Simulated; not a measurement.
Records of electronic-structure calculations.

```json
{"subject": "Electron–phonon scattering in CeSi2Mo2C (P4/mmm)", "lattice_ang": [[4.1953, -0.0, 0.0], [-0.0, 4.1953, 0.0], [0.0, 0.0, 5.4493]], "atoms": [["Ce", 1.0, 1.0, 0.5], ["Si", 0.5, 0.5, 0.7235], ["Si", 0.5, 0.5, 0.2765], ["Mo", 0.5, 0.0, 0.0], ["Mo", 0.0, 0.5, 0.0], ["C", 0.0, 0.0, 0.0]], "method": "DFT PBEsol, scalar-relativistic, plane waves, PAW, the trivalent lanthanide norm-conserving with 4f in the core; PAW set nc+soft_1", "program": "unnamed code", "settings_of_one_run": "cutoff 653.073 eV, 6×6×4 k-mesh, Methfessel-Paxton occupations, smearing width 0.2 eV, 12×12×12 scattering mesh, 2×2×2 q-mesh, PAW set nc+soft 1", "cost": "6 runs, 29 min in all on 8 threads of Intel Xeon at 2.70GHz, shared host (the runs of this entry)", "notes": "The files freeze the 4f shell of Ce into the core, so its moment is left out. The program’s warnings: eigensolver not converged and mixed PAW set. The resistivity is not converged: the component that moves most changes by 21 % between the two finest meshes at 300 K. At 800 K the mean free path from ρℓ/ρ falls to about 1.2 nm in the direction where it is shortest, a few atomic spacings, where real metals begin to saturate below the Boltzmann values. In the run quoted no mode is imaginary at the wavevectors of the 2×2×2 mesh; wavevectors off that mesh are interpolated. Only scattering by harmonic phonons counts; impurities, grain boundaries and thermal expansion are left out. The 4f shell is frozen in the core as a trivalent ion, so 4f moments, their disorder scattering and any valence change are absent. In some cerium compounds the valence is mixed, which this core cannot show.", "results": {"run": "PBEsol, q 2×2×2, k 6×6×4, scattering 12×12×12 (scattering mesh 12×12×12)", "coupling_constant_lambda": "0.641", "log_mean_phonon_energy_omega_log": "24.5 meV", "states_at_the_fermi_level": "1.46 states/eV/spin/cell", "resistivity_at_300_k": "43.4, 43.4, 50.0 μΩ cm (xx, yy, zz)", "drude_plasma_energy": "3.82, 3.82, 3.55 eV (xx, yy, zz)", "resistivity_times_mean_free_path": "15.1, 15.1, 16.8 × 10⁻¹⁶ Ω m² (xx, yy, zz)", "change_between_its_two_finest_scattering_meshes": "λ 3 %, resistivity at 300 K 21 %", "time_of_that_run": "12 min"}}
```

[Logs are printed without paths, hosts, clocks, repeated set-up lines and the standing remarks that a program may print on its own settings, such as how far it seeks lower states.]

[Hosts, paths, dates, database ids (printed as entryN), source tags and the programs' standing remarks are cut or masked in the printed files.]
